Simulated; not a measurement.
# LiPb with a Pb vacancy: spectral function in the small cell's zone, part 2 of 2

Wanted: the spectral function A(k,E) of LiPb with a Pb vacancy along the parent's path. Spin–orbit coupling is left out of the bands unless a step names it.

DFT, PBEsol, plane-wave PAW, default files, scalar-relativistic.

So far. Step 2 (The host crystal): The run ends at a pressure of -1.12 GPa.

**4. Unfolding onto the small cell**

The supercell folds the bands of 8 small cells together. Projecting each state on the small cell's wave vectors undoes that and gives the initial-state part of what angle-resolved photoemission maps, without matrix elements.

Contents of input.yaml:

```yaml
crystal:
  lattice:
    - [4.987, 2.8792457924, 4.1253333334]
    - [-2.4935, -7.198114481, 2.0626666667]
    - [4.987, -5.7584915848, -2.0626666667]
  atoms:
    - { symbol: Pb, position: [0.125, 0.25, 0.5] }
    - { symbol: Pb, position: [0.3708361326, 0.7400857263, 0.493546016] }
    - { symbol: Pb, position: [0.0013274149, 0.0037487527, 0.0027345813] }
    - { symbol: Pb, position: [0.2486725851, 0.4962512473, -0.0027345813] }
    - { symbol: Pb, position: [0.8791638674, 0.7599142737, 0.506453984] }
    - { symbol: Pb, position: [0.490432105, -0.0195605491, 0.0311865141] }
    - { symbol: Pb, position: [0.759567895, 0.5195605491, -0.0311865141] }
    - { symbol: Li, position: [0.5677208512, 0.5953072368, 0.2672520871] }
    - { symbol: Li, position: [0.8054020496, 0.1377756876, 0.2663979413] }
    - { symbol: Li, position: [0.4445979504, 0.3622243124, 0.7336020587] }
    - { symbol: Li, position: [0.6822791488, 0.9046927632, 0.7327479129] }
    - { symbol: Li, position: [0.0307500616, 0.5985514539, 0.2653370354] }
    - { symbol: Li, position: [0.3306846797, 0.1357709905, 0.2672705904] }
    - { symbol: Li, position: [0.9193153203, 0.3642290095, 0.7327294096] }
    - { symbol: Li, position: [0.2192499384, 0.9014485461, 0.7346629646] }
kpoints:
  mp_grid: { grid: [6, 6, 4] }
scf:
  occupations: { method: fermi_dirac, width: 0.05 }
  n_extra_bands: 18
hamiltonian:
  xc: pbesol
  pseudopotentials: { kind: paw }
output:
  forces: true
  stress: true
  dos:
    projected: true
    de: 0.05
    e_range: [-30, 12]
    method: { smearing: { sigma: 0.1, scheme: gaussian } }
  eigenstates:
    kpoints:
      - [0.0, 0.0, 0.0]
      - [0.07142857, 0.03571429, -0.03571429]
      - [0.14285714, 0.07142857, -0.07142857]
      - [0.21428571, 0.10714286, -0.10714286]
      - [0.28571429, 0.14285714, -0.14285714]
      - [0.35714286, 0.17857143, -0.17857143]
      # [... 43 more points ...]
      - [0.008584, 0.487124, 0.495708]
      - [0.004292, 0.493562, 0.497854]
    e_range: [-9.0, 4.0]
    unfold: { supercell_matrix: [[2, 0, 0], [-1, 0, 2], [0, -2, 1]] }
```

On the command line:

```sh
$ dft run input.yaml --threads 4 --pin off --max-ram 12288MiB --backend cpu --events-out ev --progress --plain --runs-dir out
```

Numbers of over 12 decimals in the logs are rounded to 6 here.

The log of the run:

```text
[...]
Crystal: 15 atoms, lattice volume = 355.409 Å³
Basis set: ecut = 420 eV, 6953 PW (Γ), exchange–correlation on 96×108×108 points (8 copies of the dense FFT grid, shifted against one another)
Bands: 79, of which v1, the nominal top of the filled ones, is band 61 counted from 1 (60 counted from 0)
Symmetry: 2 space group operations
[...]
k-points: 76 of 144
[...]
SCF iter   1: F=—  HF=-83912.618135 eV  |F-HF|=—  |Δ(HF+E_count)|=         —  Δρ=2.12e-3  dr2=3.78e-2  ethr=1.77e-3  ⟨swp⟩=8.0  Hψ=30164  notcnv=0  defer=315
[...]
SCF iter   8: F=-83912.606827 eV  HF=-83912.606827 eV  |F-HF|=7.68e-9  |Δ(HF+E_count)|=   8.60e-8  Δρ=2.57e-6  dr2=2.91e-8  ethr=8.20e-11  ⟨swp⟩=13.9  Hψ=31857  notcnv=0
SCF 1 converged in 8 iterations: F = -83912.606827 eV  dr2 = 2.91e-8
[...]
SCF converged after 8 iterations
Free energy (F): -83912.606827 eV
[...]
Internal energy: -83912.578258 eV  (E = F + TS)
E sigma→0 (E₀):  -83912.592543 eV
Entropy (-TS):   -0.028569 eV (-1.905 meV/atom)
Fermi energy:    6.856762 eV
[...]
--- Forces (eV/Å), atoms counted from 1 ---
  atom   1  Pb     0.00000000     0.00000000     0.00000000
  atom   2  Pb     0.00884396    -0.01538360     0.00411670
  atom   3  Pb     0.00368430     0.00534058    -0.00361733
  atom   4  Pb    -0.00368430    -0.00534058     0.00361733
  atom   5  Pb    -0.00884396     0.01538360    -0.00411670
  atom   6  Pb    -0.02443674     0.01908774     0.01793274
  atom   7  Pb     0.02443674    -0.01908774    -0.01793274
  atom   8  Li    -0.00996241    -0.00399326     0.01083011
  atom   9  Li    -0.02026181     0.00600286    -0.00023053
  atom  10  Li     0.02026181    -0.00600286     0.00023053
  atom  11  Li     0.00996241     0.00399326    -0.01083011
  atom  12  Li    -0.00797520    -0.00335783     0.01361852
  atom  13  Li    -0.00326036     0.01683790     0.01200718
  atom  14  Li     0.00326036    -0.01683790    -0.01200718
  atom  15  Li     0.00797520     0.00335783    -0.01361852
  max |Σ_I F_I| component: 8.67e-19 eV/Å
--- Stress (GPa, compression-positive) ---
       -1.928313       0.144444       0.226328
        0.144444      -1.742234      -0.137677
        0.226328      -0.137677      -2.210446
  P = ⅓ Tr σ = -1.9603 GPa (-19.603 kbar)
--- Band table (eV; the first three rows and the last of 76) ---
  k-point 0: bands = [... 57 lower, 5.7540, 6.1752, 6.3845, 7.1409, 7.7328, 7.9748, 8.2440, 9.0086, ... 14 higher]
  k-point 1: bands = [... 57 lower, 5.6089, 5.8483, 6.0539, 7.5100, 7.6605, 7.9879, 8.4163, 8.8464, ... 14 higher]
  k-point 2: bands = [... 57 lower, 5.5822, 5.7110, 5.7766, 6.6634, 7.4241, 7.7522, 8.0989, 9.0978, ... 14 higher]
  k-point 75: bands = [... 57 lower, 6.0044, 6.3182, 6.3306, 6.4868, 6.6707, 6.7858, 7.3972, 7.9645, ... 14 higher]
```

Run time: 19 s. Hardware: 4 threads of AMD EPYC 9R45 (Zen 5), shared host; peak memory 2 GiB; 72 s of CPU time.

Numbers from this step:

| Item | Value |
| --- | --- |
| pressure | -1.960 GPa |
| zero of energy | Fermi level |
| share of occupied states in no projected shell | 0.0064 of the occupied states in the window |
| DOS at the Fermi level | 3.188 states/eV/cell |

A(k,E), total over k along the path and E. Zero: Fermi level.

Ten even steps from '0' (0.00 eV⁻¹) to '9' (4.26 eV⁻¹), each cell a mean:
```
000000330022311001011010001000
410000179983012000122410001000
240000001100001000003320000222
023000000000010000001020000000
003200000001210000001011000000
001411100010100000000002100000
000243343343100000010001100000
000023234443000000000000200000
000001210001100000000000110000
000000000000000000000000022011
000000000000110000100000013434
000000000000010001100000000111
000000000000002212000000000000
000000000000000010000000000000
000000000000000000000000000000
000000000000000000000000000000
000000000000000000000000000000
000000022221000000000000000000
000000200001100000000000000100
000001000000110000000000000011
000010000000011000000000001100
000010000000000000000000010000
```
Columns: k along the path (Å⁻¹) from 0 to 4.93 (not evenly spaced); rows upwards: E (eV) from -8.7 to 3.7.

Peaks of A(k,E) at the labelled points: for each region the eleven nearest the zero at most, each over 6 % of that point's highest, and the highest may be left out; weight and spread sum the levels within three half widths or 0.3 eV, so near peaks share levels. Peaks of the spectral function, the first 40 of 74 rows:

```
point  weight on  E (eV)  A (1/eV)  weight near the peak  rms spread of levels (eV)
    Γ      total    -1.6     0.353                 0.055                          0
    Γ      total    -1.1     0.365                 0.056                          0
    Γ      total    0.88     0.344                 0.161                       0.11
    Γ      total    1.12     0.758                  0.19                      0.159
    Γ      total    2.16      2.98                  0.47                          0
    Γ      total    2.72     4.695                 1.246                      0.042
    Γ      total    2.78     5.478                 1.246                      0.042
    Γ      total    3.18     2.537                 0.392                          0
    Γ      total    3.66      1.13                 0.168                          0
    T      total      -6     4.624                 0.726                          0
    T      total   -0.84     1.258                 0.186                          0
    T      total   -0.36     7.946                 1.304                       0.02
    T      total    0.16     5.435                 0.857                      0.002
    T      total    1.72     1.398                  0.21                          0
    T      total     2.3     0.642                 0.065                          0
    T      total    2.76     9.969                 2.807                      0.075
    T      total    3.04     1.387                 2.033                      0.102
    T      total    3.16     1.073                 0.214                      0.061
  H_2      total      -6     4.599                 0.726                          0
  H_2      total   -0.84      1.28                 0.187                          0
  H_2      total   -0.36     7.056                 1.292                       0.04
  H_2      total    0.16     5.289                 0.872                      0.014
  H_2      total    1.72      1.38                  0.21                          0
  H_2      total     2.3     0.633                 0.064                          0
  H_2      total    2.76     9.933                 2.803                      0.068
  H_2      total    3.22     0.896                 0.223                      0.128
  H_0      total      -6     4.603                 0.726                          0
  H_0      total   -0.88     1.055                 0.152                          0
  H_0      total    -0.5     2.376                 1.313                      0.076
  H_0      total   -0.36     4.996                 1.313                      0.076
  H_0      total    0.14     5.484                 0.887                      0.009
  H_0      total    1.72     1.348                 0.204                          0
  H_0      total     2.3     0.639                 0.065                          0
  H_0      total    2.78     9.858                 2.805                      0.071
  H_0      total    3.22     0.932                 0.236                      0.109
    L      total   -7.78     0.633                 0.102                          0
    L      total   -3.66     5.682                 0.899                          0
    L      total   -0.78     0.385                 0.063                       0.05
    L      total    1.04     0.367                 0.056                          0
    L      total    1.38      0.57                 0.088                          0
```

The DOS has structure finer than the step of the table below, so its rows give means over 1 eV, whole bins alone (the curve runs from -18.6 to 4.42 eV). Peaks (eV: height): total -16.6: 218; Pb 6p -2.5: 6.68, -1.8: 7.60, -1.0: 6.17, 1.5: 5.05; Pb 6s -8.3: 6.07, -7.8: 4.16; Li 2s -9.7: 1.04, -2.5: 0.825, 3.3: 2.45, 4.3: 1.94; Li 2p* 3.8: 3.83, 4.3: 4.91.

* holds the states left over by the projection beside any projected weight of its own. Table of DOS by E, zero at the Fermi level; means over each step; values in states/eV/cell:

| E (eV) | total | Pb 6p | Pb 6s | Li 2s | Li 2p* | Pb 5d |
| --- | --- | --- | --- | --- | --- | --- |
| -18 | 0 | 0 | 0 | 0 | 0 | 0 |
| -17 | 52.5 | 0.0497 | 0.0186 | 0.0386 | 0 | 52.4 |
| -16 | 17.5 | 0.0173 | 0.00553 | 0.00670 | 0 | 17.4 |
| -15 | 0 | 0 | 0 | 0 | 0 | 0 |
| -14 | 0 | 0 | 0 | 0 | 0 | 0 |
| -13 | 0 | 0 | 0 | 0 | 0 | 0 |
| -12 | 0 | 0 | 0 | 0 | 0 | 0 |
| -11 | 0 | 0 | 1.1e-5 | 8.3e-6 | 0 | 0 |
| -10 | 1.74 | 0.0985 | 1.09 | 0.549 | 0.00280 | 0.00183 |
| -9 | 4.22 | 0.437 | 3.21 | 0.549 | 0.0152 | 0.0101 |
| -8 | 5.09 | 0.612 | 4.24 | 0.215 | 0.0191 | 0.0139 |
| -7 | 2.57 | 0.280 | 2.25 | 0.0313 | 0.00741 | 0.00404 |
| -6 | 0.367 | 0.0241 | 0.336 | 0.00627 | 9.2e-4 | 2.3e-4 |
| -5 | 0 | 0 | 0 | 0 | 0 | 0 |
| -4 | 0.201 | 0.161 | 0.00152 | 0.0362 | 0.00234 | 0 |
| -3 | 4.85 | 4.00 | 0.134 | 0.627 | 0.0719 | 0.00815 |
| -2 | 7.44 | 6.31 | 0.339 | 0.597 | 0.175 | 0.0153 |
| -1 | 6.74 | 5.65 | 0.453 | 0.374 | 0.247 | 0.0153 |
| 0 | 5.05 | 4.07 | 0.446 | 0.256 | 0.271 | 0.0115 |
| 1 | 5.12 | 3.85 | 0.437 | 0.400 | 0.427 | 0.0114 |
| 2 | 5.88 | 3.99 | 0.337 | 0.737 | 0.803 | 0.0113 |
| 3 | 7.52 | 2.95 | 0.170 | 1.83 | 2.56 | 0.0119 |

Simulated valence spectra by photon energy, shown to 13 eV, since a deeper line would dwarf them at some energies; the 100 % can be that line's tail at the edge; this run's widths, added to any smearing of the DOS itself: Gaussian 0.45 eV, Lorentzian 0.2 eV. Table of intensity by binding energy, zero at the Fermi level; values in % of the maximum within 13 eV:

| binding energy (eV) | 21.2 eV | 100 eV | 1486.7 eV | 5950 eV |
| --- | --- | --- | --- | --- |
| -1.0 | 2.14 | 5.38 | 2.63 | 2.13 |
| -0.5 | 5.29 | 8.55 | 5.19 | 4.64 |
| 0.0 | 34.1 | 35.9 | 28.3 | 27.6 |
| 0.5 | 77.5 | 76.6 | 62.3 | 61.3 |
| 1.0 | 88.8 | 87.8 | 70.1 | 68.9 |
| 1.5 | 91.2 | 90.8 | 70.4 | 69.1 |
| 2.0 | 98.8 | 98.9 | 74.5 | 73.1 |
| 2.5 | 85.2 | 88.0 | 62.8 | 61.3 |
| 3.0 | 65.5 | 71.4 | 47.4 | 46.1 |
| 3.5 | 29.1 | 35.7 | 21.6 | 20.5 |
| 4.0 | 5.40 | 12.1 | 5.88 | 4.92 |
| 4.5 | 2.17 | 9.53 | 4.01 | 2.99 |
| 5.0 | 1.47 | 9.65 | 3.98 | 2.89 |
| 5.5 | 1.31 | 10.7 | 4.83 | 3.67 |
| 6.0 | 2.41 | 15.9 | 10.9 | 9.84 |
| 6.5 | 6.57 | 30.9 | 29.4 | 28.8 |
| 7.0 | 12.0 | 49.0 | 51.2 | 51.0 |
| 7.5 | 18.0 | 69.0 | 73.2 | 73.2 |
| 8.0 | 22.7 | 86.3 | 88.9 | 88.9 |
| 8.5 | 24.9 | 97.5 | 95.4 | 95.1 |
| 9.0 | 21.1 | 87.7 | 75.2 | 74.2 |
| 9.5 | 16.7 | 77.5 | 53.9 | 52.0 |
| 10.0 | 9.52 | 57.4 | 31.2 | 28.2 |
| 10.5 | 2.00 | 34.4 | 12.7 | 8.74 |
| 11.0 | 0.664 | 34.7 | 10.6 | 5.87 |
| 11.5 | - | 40.7 | 11.8 | 6.00 |
| 12.0 | - | 49.4 | 13.9 | 6.81 |
| 12.5 | - | 62.0 | 17.2 | 8.20 |

Maxima picked by a test of local sharpness, so broad peaks and shoulders can be missing; peaks within 0.45 eV of a curve's cut are left out. Valence peaks, by row:

```
photon energy (eV)  binding energy (eV)  height (% of the maximum within 13 eV)  main shell  its share (%)
              21.2                 8.35                                   25.91       Pb 6s          54.01
              21.2                  1.9                                     100       Pb 6p          94.33
               100                 16.6                                   40953       Pb 5d          99.99
               100                 8.35                                   99.78       Pb 6s          62.11
               100                  1.9                                     100       Pb 6p          66.84
              1487                 16.6                                   11088       Pb 5d          99.98
              1487                  8.3                                     100       Pb 6s          87.42
              1487                 1.85                                   75.82       Pb 6p          85.44
              1487                 1.05                                   70.18       Pb 6p          82.84
              5950                 16.6                                    5086       Pb 5d          99.97
              5950                  8.3                                     100       Pb 6s          90.72
              5950                 1.85                                    74.4       Pb 6p          87.41
              5950                 1.05                                   68.96       Pb 6p          84.62
```

Sums over each group's atoms; left-over states aren't shared out by site. Site centres, by row:

```csv
group,element,shell,occupied states,centre of occupied part (eV),centre up to the window's top (eV)
Pb1,Pb,6s,1.744,-7.571,-6.651
Pb1,Pb,6p,3.06,-2,-0.4616
Pb1,Pb,5d,9.989,-16.46,-16.45
Pb2,Pb,6s,3.495,-7.616,-6.705
Pb2,Pb,6p,5.725,-2.255,-0.3808
Pb2,Pb,5d,19.98,-16.57,-16.56
Pb3,Pb,6s,3.56,-7.556,-6.77
Pb3,Pb,6p,5.438,-2.318,-0.2268
Pb3,Pb,5d,19.98,-16.62,-16.61
Pb6,Pb,6s,3.499,-7.651,-6.722
Pb6,Pb,6p,5.706,-2.208,-0.3976
Pb6,Pb,5d,19.98,-16.59,-16.58
Li8,Li,2s,0.7892,-5.268,-0.2847
Li9,Li,2s,0.7866,-5.34,-0.3086
Li12,Li,2s,0.7903,-5.312,-0.3144
Li13,Li,2s,0.7869,-5.343,-0.306
```

Table of broadened DOS, unweighted empty DOS by E, zero at the Fermi level; read off at these points:

| E (eV) | broadened DOS, unweighted empty DOS (states/eV/cell) |
| --- | --- |
| -0.93 | 2.7e-5 |
| -0.72 | 0.00125 |
| -0.62 | 0.00629 |
| -0.42 | 0.0886 |
| -0.33 | 0.250 |
| -0.12 | 1.17 |
| -0.03 | 1.98 |
| 0.07 | 2.88 |
| 0.17 | 3.70 |
| 0.38 | 4.66 |
| 0.57 | 5.13 |
| 0.68 | 5.33 |
| 0.88 | 5.40 |
| 0.97 | 5.20 |
| 1.18 | 4.78 |
| 1.38 | 5.00 |
| 1.48 | 5.20 |
| 1.68 | 5.23 |
| 1.88 | 5.28 |
| 1.98 | 5.56 |
| 2.17 | 6.29 |
| 2.27 | 6.46 |
| 2.48 | 6.36 |
| 2.67 | 6.42 |
| 2.77 | 6.67 |
| 2.98 | 7.44 |
| 3.17 | 8.30 |
| 3.27 | 8.60 |
| 3.48 | 8.84 |
| 3.58 | 8.83 |
| 3.77 | 8.63 |

Recipe: projected DOS times atomic cross section and asymmetry factor (linear light, 0° from the polarisation), occupied states only, Fermi edge at 77 K, a Lorentzian width of 0.2 eV growing by 0 eV per eV of binding energy, and a resolution of 0.45 eV. Curves are cut 10 eV under the photon energy, above any shell that the free atom's threshold puts out of reach, or at the lower edge of the window: 11.2 eV at 21.2 eV, 18.6 eV at 100 eV, 18.6 eV at 1486.7 eV and 18.6 eV at 5950 eV. A star in tables and legends marks shells that hold the states left over by the projection (0.6 % of the filled ones), a stand-in for orbitals that the files don't project on. Matrix elements of the solid and inelastic losses aren't modelled, nor non-dipole terms, which matter above 3 keV.

How the area divides among the shells (%):

```
shell  21.2 eV  100 eV  1486.7 eV  5950 eV
Pb 6s     10.9     0.5        2.7      5.8
Pb 6p     82.5     0.7        2.3      4.7
Pb 5d      0.0    98.5       94.9     89.4
Li 2s      6.4     0.3        0.0      0.0
```

Cross sections used, in Mb an electron:

| shell | 21.2 eV | 100 eV | 1486.7 eV | 5950 eV |
| --- | --- | --- | --- | --- |
| Pb 6s | 0.31 | 0.014 | 4.9e-4 | 4.6e-5 |
| Pb 6p | 0.99 | 0.014 | 2.8e-4 | 2.4e-5 |
| Pb 5d | - | 0.35 | 0.0037 | 1.5e-4 |
| Li 2s | 0.47 | 0.018 | 1.1e-5 | 1.3e-7 |

States with weight above 0.08 nearest the zero at Γ of the zone, within the window kept, -9.0 to 3.8 eV (levels that the program groups as degenerate share a row):

```
E (eV)  weight, total
  1.12           0.11
  2.15           0.47
  2.70           0.45
  2.72           0.10
  2.78           0.70
  3.17           0.39
  3.66           0.17
```

States with weight above 0.08 nearest the zero at T of the zone, within the window kept, -9.0 to 3.8 eV (levels that the program groups as degenerate share a row):

| E (eV) | weight, total |
| --- | --- |
| -1.91 | 0.08 |
| -0.85 | 0.19 |
| -0.37 | 0.57 |
| -0.36 | 0.70 |
| 0.15 | 0.85 |
| 1.72 | 0.21 |
| 2.69 | 0.88 |
| 2.76 | 0.91 |
| 2.83 | 0.91 |
| 3.04 | 0.11 |

States with weight above 0.08 nearest the zero at H2 of the zone, within the window kept, -9.0 to 3.8 eV (levels that the program groups as degenerate share a row):

```
E (eV)  weight, total
 -1.91           0.08
 -0.85           0.19
 -0.50           0.10
 -0.38           0.56
 -0.35           0.63
  0.12           0.13
  0.16           0.74
  1.71           0.21
  2.70           0.88
  2.76           0.90
```

States with weight above 0.08 nearest the zero at H0 of the zone, within the window kept, -9.0 to 3.8 eV (levels that the program groups as degenerate share a row):

| E (eV) | weight, total |
| --- | --- |
| -1.91 | 0.08 |
| -0.87 | 0.15 |
| -0.52 | 0.28 |
| -0.37 | 0.56 |
| -0.31 | 0.47 |
| 0.13 | 0.19 |
| 0.15 | 0.70 |
| 1.72 | 0.20 |
| 2.70 | 0.88 |
| 2.77 | 0.91 |

The largest force component on a free atom is 0.024 eV/Å, so the atoms are at rest for these settings too. At the Fermi level the DOS is 3.19 states/eV a cell, and on the broadened curves Pb 6p holds 81 % of the total there.

**5. What came out**

- least gap of the main run, on its meshes and path: under 0.05 eV or none
- weight of the stored levels near the edges (6 eV each way at most) held by levels of under half a state: 52 %, in 15.1 levels a point
- strongest listed peak within 13 eV of the zero, at 1486.7 eV: 8.3 eV binding, mostly Pb 6s
- strongest listed peak within 13 eV of the zero, at 21.2 eV: 1.9 eV binding, mostly Pb 6p

**Reading.** In LiPb with a Pb vacancy, 17 % of the unfolded weight of the stored levels near the edges (6 eV each way at most) lies in levels of weight 0.8 or more, which follow one band of the small cell, and 52 % in levels under 0.5; close or degenerate levels can share a band's weight without a visible splitting, and the cell has no clear gap on its mesh. At 21.2 eV the valence spectrum has its highest listed peaks within 10.8 eV at 1.9 eV (Pb 6p) and 8.3 eV (Pb 6s). At 1486.7 eV the valence spectrum has its highest listed peaks within 13 eV at 1.1 eV (Pb 6p), 1.9 eV (Pb 6p) and 8.3 eV (Pb 6s), and the deeper Pb 5d line at 16.6 eV is higher still (without the spin–orbit splitting that a measurement shows). The shell named is the one with most of the intensity, cross sections included, not always the one with most states there. Semilocal functionals put filled localised shells such as Pb 5d too near the top of the filled states. Spin–orbit coupling is left out, which matters for the heavy atoms here. Point labels of the unfolded spectra are those of the small cell's ideal zone; band tables of other cells use their own zones, and a strained cell shifts the points a little. One cell of 15 atoms and one direction of each star were sampled; over many such cells the split levels would merge into broadened bands.

[Logs are printed without paths, hosts, clocks, repeated set-up lines and the standing remarks that a program may print on its own settings, such as how far it seeks lower states.]

[Hosts, paths, dates, database ids (printed as entryN), source tags and the programs' standing remarks are cut or masked in the printed files.]

[Maps of the electrostatic potential energy from the program leave out the sawtooth potential of an applied field or a dipole correction, so their vacuum need not be flat; work functions include it.]
